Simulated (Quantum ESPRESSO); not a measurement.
# HfN (Fm-3m): converging a phonon run

Which settings are enough for the phonons of HfN (Fm-3m)?

Main program and level: Quantum ESPRESSO 7.5; DFT LDA, scalar-relativistic, plane waves, PseudoDojo norm-conserving pseudopotentials.

The database entry behind the starting cell differs from later determinations by our own check (about 0.3 % short), so it need not match the best structure at ambient conditions.

**1. Starting point**

It takes space group Fm-3m (No. 225, cubic). Conventional cell: a = 4.512 Å, b = 4.512 Å, c = 4.512 Å, α = 90.00°, β = 90.00°, γ = 90.00°. Nearest to Hf lie 6 N at 2.26 Å. N has 6 Hf at 2.26 Å nearest. Farther neighbours and most contacts between anions are not listed.

**2. A first look**

Before anything dear is run, a loose run with smearing shows whether this is a metal and how far the cell is from rest.

File probe.in:

```
 &control
    calculation='scf',
    prefix='x',
    outdir='./tmp',
    pseudo_dir='./pseudo',
    tprnfor=.true.,
    tstress=.true.,
    verbosity='high',
 /
 &system
    ibrav=0,
    nat=2,
    ntyp=2,
    ecutwfc=92.0,
    occupations='smearing',
    smearing='gaussian',
    degauss=0.01,
 /
 &electrons
    conv_thr=1.0d-07,
    mixing_beta=0.7,
    electron_maxstep=100,
 /
ATOMIC_SPECIES
 Hf    178.4900  Hf.upf
 N      14.0070  N.upf
CELL_PARAMETERS angstrom
    -2.256000000    0.000000000    2.256000000
     0.000000000    2.256000000    2.256000000
    -2.256000000    2.256000000    0.000000000
ATOMIC_POSITIONS crystal
 Hf     0.000000000   0.000000000   0.000000000
 N      0.500000000   0.500000000   0.500000000
K_POINTS automatic
 8 8 8 0 0 0
```

Run with:

```sh
$ OMP_NUM_THREADS=1 mpirun -n 8 pw.x -nk 8 -in probe.in > probe.out
```

What it wrote:

```text
[banners, grids, parts of the stress and lines that vanish by symmetry left out]
Program PWSCF v.7.5
     Message from routine setup:
     using ibrav=0 with symmetry is DISCOURAGED, use correct ibrav instead
[...]
kinetic-energy cutoff     =      92.0000  Ry
     charge density cutoff     =     368.0000  Ry
     scf convergence threshold =      1.0E-07
[...]
Exchange-correlation= SLA  PW   NOGX NOGC
                           (   1   4   0   0   0   0   0)
[...]
48 Sym. Ops., with inversion, found
[...]
(     0          1          0      )
                  (     0          0          1      )
[...]
(  0.0000000  1.0000000  0.0000000 )
                  ( -0.0000000 -0.0000000  1.0000000 )
[...]
(     1          0         -1      )
                  (     0          0         -1      )
[...]
( -0.0000000 -1.0000000 -0.0000000 )
[...]
(     0          1         -1      )
                  (     0          1          0      )
[...]
( -1.0000000  0.0000000  0.0000000 )
                  (  0.0000000  1.0000000 -0.0000000 )
[...]
number of k points=    29  Gaussian smearing, width (Ry)=  0.0100
[...]
End of self-consistent calculation
[...]
the Fermi energy is    18.4042 ev
!    total energy              =    -133.92293585 Ry
[...]
convergence has been achieved in   9 iterations
[...]
atom    1 type  1   force =    -0.00000000   -0.00000000    0.00000000
     atom    2 type  2   force =    -0.00000000   -0.00000000    0.00000000
[...]
Total force =     0.000000     Total SCF correction =     0.000000
[...]
total   stress  (Ry/bohr**3)                   (kbar)     P=     -121.47
[...]
XML data file, charge density, pseudopotentials, collected wavefunctions

   JOB DONE.
```

Elapsed: 2.7 s, on 8 MPI ranks of Arm Neoverse V2, shared host.

Read from the output:

* volume per atom: 11.48 Å³
* pressure: -12.15 GPa
* gap on the k-mesh: 0 eV

No gap opens on this mesh, so smearing is kept; the start stands at -12 GPa.

**3. Relaxing the cell and atoms**

The relaxation runs at a cutoff a fifth above that of the response, since stress converges more slowly with the basis than frequencies do. Forces and stress are brought to rest with tight thresholds.

File relax.in:

```
 &control
    calculation='vc-relax',
    prefix='x',
    outdir='./tmp',
    pseudo_dir='./pseudo',
    tprnfor=.true.,
    tstress=.true.,
    forc_conv_thr=2.0d-05,
    etot_conv_thr=1.0d-07,
    nstep=40,
 /
 &system
    ibrav=0,
    nat=2,
    ntyp=2,
    ecutwfc=110,
    occupations='smearing',
    smearing='mv',
    degauss=0.02,
 /
 &electrons
    conv_thr=1.0d-11,
    mixing_beta=0.7,
    electron_maxstep=100,
 /
 &ions
 /
 &cell
    press_conv_thr=0.2,
 /
ATOMIC_SPECIES
 Hf    178.4900  Hf.upf
 N      14.0070  N.upf
CELL_PARAMETERS angstrom
    -2.256000000    0.000000000    2.256000000
     0.000000000    2.256000000    2.256000000
    -2.256000000    2.256000000    0.000000000
ATOMIC_POSITIONS crystal
 Hf     0.000000000   0.000000000   0.000000000
 N      0.500000000   0.500000000   0.500000000
K_POINTS automatic
 14 14 14 0 0 0
```

Run with:

```sh
$ OMP_NUM_THREADS=1 mpirun -n 8 pw.x -nk 8 -in relax.in > relax.out
```

What it wrote:

```text
[banners, grids, parts of the stress and lines that vanish by symmetry left out]
[banner, memory and clock lines left out]
Program PWSCF v.7.5

[...]
kinetic-energy cutoff     =     110.0000  Ry
     charge density cutoff     =     440.0000  Ry
     scf convergence threshold =      1.0E-11
[...]
energy convergence thresh.=      1.0E-07
     force convergence thresh. =      2.0E-05
     press convergence thresh. =      2.0E-01
     Exchange-correlation= SLA  PW   NOGX NOGC
                           (   1   4   0   0   0   0   0)
[...]
48 Sym. Ops., with inversion, found
[...]
number of k points=   104  Marzari-Vanderbilt smearing, width (Ry)=  0.0200
[...]
End of self-consistent calculation
[...]
the Fermi energy is    18.4197 ev
!    total energy              =    -133.92378792 Ry
[...]
convergence has been achieved in  12 iterations
[...]
atom    1 type  1   force =    -0.00000000   -0.00000000    0.00000000
     atom    2 type  2   force =     0.00000000    0.00000000   -0.00000000
     Total force =     0.000000     Total SCF correction =     0.000000
[...]
total   stress  (Ry/bohr**3)                   (kbar)     P=     -123.65
[...]
number of bfgs steps    =   0
[...]
CELL_PARAMETERS (angstrom)
[...]
ATOMIC_POSITIONS (crystal)
Hf               0.0000000000       -0.0000000000       -0.0000000000
N                0.5000000000        0.5000000000        0.5000000000
[...]
New effective cutoffs (rho, wfc):  457.81  114.76
[...]
End of self-consistent calculation
[...]
the Fermi energy is    19.6790 ev
!    total energy              =    -133.92604512 Ry
[...]
convergence has been achieved in   9 iterations
[...]
atom    1 type  1   force =    -0.00000000   -0.00000000   -0.00000000
     atom    2 type  2   force =     0.00000000    0.00000000    0.00000000
     Total force =     0.000000     Total SCF correction =     0.000000
[...]
total   stress  (Ry/bohr**3)                   (kbar)     P=       64.94
[...]
number of bfgs steps    =   1
[...]
CELL_PARAMETERS (angstrom)
[...]
ATOMIC_POSITIONS (crystal)
Hf               0.0000000000       -0.0000000000        0.0000000000
N                0.5000000000        0.5000000000        0.5000000000
[...]
New effective cutoffs (rho, wfc):  451.30  113.13
[...]
End of self-consistent calculation
[...]
the Fermi energy is    19.2478 ev
!    total energy              =    -133.92667911 Ry
[...]
convergence has been achieved in   9 iterations
[...]
atom    1 type  1   force =    -0.00000000    0.00000000   -0.00000000
     atom    2 type  2   force =    -0.00000000   -0.00000000   -0.00000000
     Total force =     0.000000     Total SCF correction =     0.000000
[...]
total   stress  (Ry/bohr**3)                   (kbar)     P=       -4.56
[...]
number of bfgs steps    =   2
[...]
CELL_PARAMETERS (angstrom)
[...]
ATOMIC_POSITIONS (crystal)
[...]
New effective cutoffs (rho, wfc):  451.72  113.24
[...]
End of self-consistent calculation
[...]
the Fermi energy is    19.2762 ev
!    total energy              =    -133.92668249 Ry
[...]
convergence has been achieved in   7 iterations
[...]
atom    1 type  1   force =     0.00000000    0.00000000    0.00000000
     atom    2 type  2   force =     0.00000000    0.00000000    0.00000000
     Total force =     0.000000     Total SCF correction =     0.000000
[...]
total   stress  (Ry/bohr**3)                   (kbar)     P=       -0.15
[...]
number of bfgs steps    =   3
[...]
small trust_radius: resetting bfgs history
[...]
CELL_PARAMETERS (angstrom)
[...]
ATOMIC_POSITIONS (crystal)
[...]
New effective cutoffs (rho, wfc):  451.75  113.24
[...]
End of self-consistent calculation
[...]
the Fermi energy is    19.2777 ev
!    total energy              =    -133.92668249 Ry
[...]
convergence has been achieved in   5 iterations
[...]
atom    1 type  1   force =     0.00000000    0.00000000    0.00000000
     atom    2 type  2   force =    -0.00000000    0.00000000   -0.00000000
     Total force =     0.000000     Total SCF correction =     0.000000
[...]
total   stress  (Ry/bohr**3)                   (kbar)     P=        0.09
[...]
bfgs converged in   5 scf cycles and   4 bfgs steps
[...]
End of BFGS Geometry Optimization
     Final enthalpy           =    -133.9266824938 Ry
     File ./tmp/x.bfgs deleted, as requested
[...]
CELL_PARAMETERS (angstrom)
[...]
ATOMIC_POSITIONS (crystal)
Hf               0.0000000000       -0.0000000000        0.0000000000
N                0.5000000000        0.5000000000        0.5000000000
[...]
Final scf calculation at the relaxed structure.
[...]
kinetic-energy cutoff     =     110.0000  Ry
     charge density cutoff     =     440.0000  Ry
     scf convergence threshold =      1.0E-13
[...]
press convergence thresh. =      2.0E-01
     Exchange-correlation= SLA  PW   NOGX NOGC
                           (   1   4   0   0   0   0   0)
[...]
48 Sym. Ops., with inversion, found
[...]
number of k points=   104  Marzari-Vanderbilt smearing, width (Ry)=  0.0200
[...]
End of self-consistent calculation
[...]
the Fermi energy is    19.2777 ev
!    total energy              =    -133.92668021 Ry
[...]
convergence has been achieved in  14 iterations
[...]
atom    1 type  1   force =    -0.00000000    0.00000000   -0.00000000
     atom    2 type  2   force =    -0.00000000    0.00000000    0.00000000
     Total force =     0.000000     Total SCF correction =     0.000000
[...]
total   stress  (Ry/bohr**3)                   (kbar)     P=        0.07
[...]
XML data file, charge density, pseudopotentials, collected wavefunctions
```

Wall time 52 s (8 MPI ranks).

Relaxation path:

| step | energy less that of the first step (eV) | largest force (eV/Å) | pressure (GPa) | volume (Å³) |
| --- | --- | --- | --- | --- |
| 1 | 0.0000 | 0.0000 | -12.37 | 22.96 |
| 2 | -0.0307 | 0.0000 | 6.49 | 21.55 |
| 3 | -0.0393 | 0.0000 | -0.46 | 22.01 |
| 4 | -0.0394 | 0.0000 | -0.01 | 21.98 |
| 5 | -0.0394 | 0.0000 | 0.01 | 21.98 |
| 6 | -0.0394 | 0.0000 | 0.01 | 21.98 |

| conventional cell, symmetrised | before | after | change |
| --- | --- | --- | --- |
| a (Å) | 4.512 | 4.447 | -1.4 % |
| b (Å) | 4.512 | 4.447 | -1.4 % |
| c (Å) | 4.512 | 4.447 | -1.4 % |
| volume (Å³/atom) | 11.48 | 10.99 | -4.3 % |

The relaxed structure:

```
CELL_PARAMETERS angstrom
-2.22335 0.00000 2.22335
0.00000 2.22335 2.22335
-2.22335 2.22335 0.00000
ATOMIC_POSITIONS crystal
Hf 0.00000 0.00000 0.00000
N 0.50000 0.50000 0.50000
```

The last row of the table of steps is pw.x's closing run on a basis chosen anew for the final cell, so its energy can jump.

This step gave:

```
volume per atom : 10.99 Å³
pressure        : 0.007000 GPa
```

The volume changes by -4.3 % from the cell with which this run began.

**4. Ground state**

The response is built on this ground state, so it is converged far tighter than an energy would need. Smearing stays on, as the first look found no gap above 0.3 eV.

File scf.in:

```
 &control
    calculation='scf',
    prefix='x',
    outdir='./tmp',
    pseudo_dir='./pseudo',
    tprnfor=.true.,
    tstress=.true.,
 /
 &system
    ibrav=0,
    nat=2,
    ntyp=2,
    ecutwfc=92.0,
    occupations='smearing',
    smearing='mv',
    degauss=0.02,
 /
 &electrons
    conv_thr=1.0d-12,
    mixing_beta=0.7,
    electron_maxstep=100,
 /
ATOMIC_SPECIES
 Hf    178.4900  Hf.upf
 N      14.0070  N.upf
CELL_PARAMETERS angstrom
    -2.223354942    0.000000000    2.223354942
     0.000000000    2.223354942    2.223354942
    -2.223354942    2.223354942    0.000000000
ATOMIC_POSITIONS crystal
 Hf     0.000000000   0.000000000   0.000000000
 N      0.500000000   0.500000000   0.500000000
K_POINTS automatic
 16 16 16 0 0 0
```

Run with:

```sh
$ OMP_NUM_THREADS=1 mpirun -n 8 pw.x -nk 8 -in scf.in > scf.out
```

What it wrote:

```text
[banners, grids, parts of the stress and lines that vanish by symmetry left out]
[banner, memory and clock lines left out]
Program PWSCF v.7.5

[...]
kinetic-energy cutoff     =      92.0000  Ry
     charge density cutoff     =     368.0000  Ry
     scf convergence threshold =      1.0E-12
[...]
Exchange-correlation= SLA  PW   NOGX NOGC
                           (   1   4   0   0   0   0   0)
[...]
48 Sym. Ops., with inversion, found
[...]
number of k points=   145  Marzari-Vanderbilt smearing, width (Ry)=  0.0200
[...]
End of self-consistent calculation
[...]
the Fermi energy is    19.2760 ev
!    total energy              =    -133.92688414 Ry
[...]
convergence has been achieved in  13 iterations
[...]
atom    1 type  1   force =    -0.00000000   -0.00000000    0.00000000
     atom    2 type  2   force =     0.00000000    0.00000000   -0.00000000
     Total force =     0.000000     Total SCF correction =     0.000000
[...]
total   stress  (Ry/bohr**3)                   (kbar)     P=       -0.40
[...]
XML data file, charge density, pseudopotentials, collected wavefunctions
```

The job ended after 12 s (8 MPI ranks).

Numbers from this step:

| Quantity | Value |
| --- | --- |
| pressure | -0.04 GPa |

The cell stands at -0.04 GPa, close enough for phonons.

**5. Linear response at Γ**

At q = 0 one unit cell holds all displacements; symmetry groups them into irreducible representations that are solved one by one. With smeared occupations no response to a homogeneous field can be asked.

File ph.in:

```
phonons
 &inputph
    prefix='x',
    outdir='./tmp',
    fildyn='g.dyn',
    tr2_ph=1.0d-18,
    alpha_mix(1)=0.4,
    nmix_ph=8,
 /
0.000000000000 0.000000000000 0.000000000000
```

Run with:

```sh
$ OMP_NUM_THREADS=1 mpirun -n 8 ph.x -nk 8 -in ph.in > ph.out
```

What it wrote:

```text
[banners, grids, parts of the stress and lines that vanish by symmetry left out]
[banner, memory and clock lines left out]
Program PHONON v.7.5

     ./tmp/x.save/

     IMPORTANT: XC functional enforced from input :
     Exchange-correlation= PW
                           (   1   4   0   0   0   0   0)
     Any further DFT definition will be discarded
     Please, verify this is what you really want

     G-vector sticks info

     Reading collected, re-writing distributed wavefunctions in ./tmp/

     Number and degeneracy of irreps per q-point
       N         xq(1)         xq(2)         xq(3)   N irreps
       1   0.000000000   0.000000000   0.000000000       2
        3   3

     Calculation of q =    0.0000000   0.0000000   0.0000000

     phonons

     bravais-lattice index     =            0
     lattice parameter (alat)  =       5.9419  a.u.
     unit-cell volume          =     148.3382 (a.u.)^3
     number of atoms/cell      =            2
     number of atomic types    =            2
     kinetic-energy cut-off    =      92.0000  Ry
     charge density cut-off    =     368.0000  Ry
     convergence threshold     =      1.0E-18
     beta                      =       0.4000
     number of iterations used =            8
     Exchange-correlation= PW
                           (   1   4   0   0   0   0   0)

     celldm(1)=    5.94186  celldm(2)=    0.00000  celldm(3)=    0.00000
     celldm(4)=    0.00000  celldm(5)=    0.00000  celldm(6)=    0.00000

     crystal axes: (cart. coord. in units of alat)
               a(1) = ( -0.7071  0.0000  0.7071 )
               a(2) = (  0.0000  0.7071  0.7071 )
               a(3) = ( -0.7071  0.7071  0.0000 )

     reciprocal axes: (cart. coord. in units 2 pi/alat)
               b(1) = ( -0.7071 -0.7071  0.7071 )
               b(2) = (  0.7071  0.7071  0.7071 )
               b(3) = ( -0.7071  0.7071 -0.7071 )

     Atoms inside the unit cell:

     Cartesian axes

     site n.  atom      mass           positions (alat units)
        1  Hf    178.4900   tau(    1) = (    0.00000    0.00000    0.00000  )
        2  N      14.0070   tau(    2) = (   -0.70711    0.70711    0.70711  )

     Computing dynamical matrix for
                    q = (   0.0000000   0.0000000   0.0000000 )

     49 Sym.Ops. (with q -> -q+G )

     G cutoff =  329.1042  (  17573 G-vectors)     FFT grid: ( 40, 40, 40)

     number of k points=   145  Marzari-Vanderbilt smearing, width (Ry)=  0.0200

     PseudoPot. # 1 for Hf read from file:
     ./pseudo/Hf.upf
     Pseudo is Norm-conserving + core correction, Zval = 12.0
     Using radial grid of 1618 points,  8 beta functions with:
                l(1) =   0
                l(2) =   0
                l(3) =   1
                l(4) =   1
                l(5) =   2
                l(6) =   2
                l(7) =   3
                l(8) =   3

     PseudoPot. # 2 for N  read from file:
     ./pseudo/N.upf
     Pseudo is Norm-conserving + core correction, Zval =  5.0
     Using radial grid of 1058 points,  4 beta functions with:
                l(1) =   0
                l(2) =   0
                l(3) =   1
                l(4) =   1

     Mode symmetry, O_h (m-3m)  point group:

     Atomic displacements:
     There are    2 irreducible representations

     Representation     1      3 modes -  To be done

     Representation     2      3 modes -  To be done

     Alpha used in Ewald sum =   2.8000

     Representation #   1 modes #   1   2   3

     Self-consistent Calculation
      iter #   1   av.it.:   6.4
      thresh= 1.000E-02 alpha_mix =  0.400 |ddv_scf|^2 =  4.198E-07
      iter #   2   av.it.:  11.2
      thresh= 6.479E-05 alpha_mix =  0.400 |ddv_scf|^2 =  5.141E-08
      iter #   3   av.it.:  11.6
      thresh= 2.267E-05 alpha_mix =  0.400 |ddv_scf|^2 =  4.979E-10
      iter #   4   av.it.:  12.2
      thresh= 2.231E-06 alpha_mix =  0.400 |ddv_scf|^2 =  2.064E-11
      iter #   5   av.it.:  12.1
      thresh= 4.543E-07 alpha_mix =  0.400 |ddv_scf|^2 =  4.019E-13
      iter #   6   av.it.:  11.7
      thresh= 6.340E-08 alpha_mix =  0.400 |ddv_scf|^2 =  5.695E-14
      iter #   7   av.it.:  12.3
      thresh= 2.386E-08 alpha_mix =  0.400 |ddv_scf|^2 =  9.401E-17
      iter #   8   av.it.:  11.9
      thresh= 9.696E-10 alpha_mix =  0.400 |ddv_scf|^2 =  9.356E-18
      iter #   9   av.it.:  12.1
      thresh= 3.059E-10 alpha_mix =  0.400 |ddv_scf|^2 =  4.222E-20

     End of self-consistent calculation

     Convergence has been achieved

     Representation #   2 modes #   4   5   6

     Self-consistent Calculation
      iter #   1   av.it.:   7.1
      thresh= 1.000E-02 alpha_mix =  0.400 |ddv_scf|^2 =  1.087E-06
      iter #   2   av.it.:  11.2
      thresh= 1.043E-04 alpha_mix =  0.400 |ddv_scf|^2 =  1.129E-07
      iter #   3   av.it.:  11.6
      thresh= 3.360E-05 alpha_mix =  0.400 |ddv_scf|^2 =  1.452E-09
      iter #   4   av.it.:  12.3
      thresh= 3.810E-06 alpha_mix =  0.400 |ddv_scf|^2 =  1.032E-11
      iter #   5   av.it.:  12.1
      thresh= 3.212E-07 alpha_mix =  0.400 |ddv_scf|^2 =  6.253E-13
      iter #   6   av.it.:  12.3
      thresh= 7.908E-08 alpha_mix =  0.400 |ddv_scf|^2 =  5.989E-14
      iter #   7   av.it.:  12.1
      thresh= 2.447E-08 alpha_mix =  0.400 |ddv_scf|^2 =  1.221E-16
      iter #   8   av.it.:  11.9
      thresh= 1.105E-09 alpha_mix =  0.400 |ddv_scf|^2 =  2.220E-17
      iter #   9   av.it.:  12.4
      thresh= 4.711E-10 alpha_mix =  0.400 |ddv_scf|^2 =  1.658E-19

     End of self-consistent calculation

     Convergence has been achieved

     Number of q in the star =    1
     List of q in the star:
          1   0.000000000   0.000000000   0.000000000

     Diagonalizing the dynamical matrix

     q = (    0.000000000   0.000000000   0.000000000 )

 **************************************************************************
     freq (    1) =       0.028046 [THz] =       0.935506 [cm-1]
     freq (    2) =       0.028046 [THz] =       0.935506 [cm-1]
     freq (    3) =       0.028046 [THz] =       0.935506 [cm-1]
     freq (    4) =      15.789575 [THz] =     526.683521 [cm-1]
     freq (    5) =      15.789575 [THz] =     526.683521 [cm-1]
     freq (    6) =      15.789575 [THz] =     526.683521 [cm-1]
 **************************************************************************

     Mode symmetry, O_h (m-3m)  point group:

     freq (   1-   3) =          0.9  [cm-1]   --> T_1u G_15  G_4- I
     freq (   4-   6) =        526.7  [cm-1]   --> T_1u G_15  G_4- I
```

Elapsed: 2 min, on 8 MPI ranks.

Read from the output:

- largest acoustic frequency at the zone centre before the sum rule: 0.94 cm⁻¹
- highest optical zone-centre mode (no LO-TO term): 526.7 cm⁻¹
- lowest optical zone-centre mode: 526.7 cm⁻¹

The acoustic modes at Γ come out as far as 0.9 cm⁻¹ from zero, where they should vanish, a small numerical error.

(Part 1 of 3 ends here.)

[Host names and launcher messages were left out of these logs when they were recorded.]

[Logs are printed without paths, hosts, clocks, repeated set-up lines and the standing remarks that a program may print on its own settings, such as how far it seeks lower states.]

[Hosts, paths, dates, database ids (printed as entryN), source tags and the programs' standing remarks are cut or masked in the printed files.]
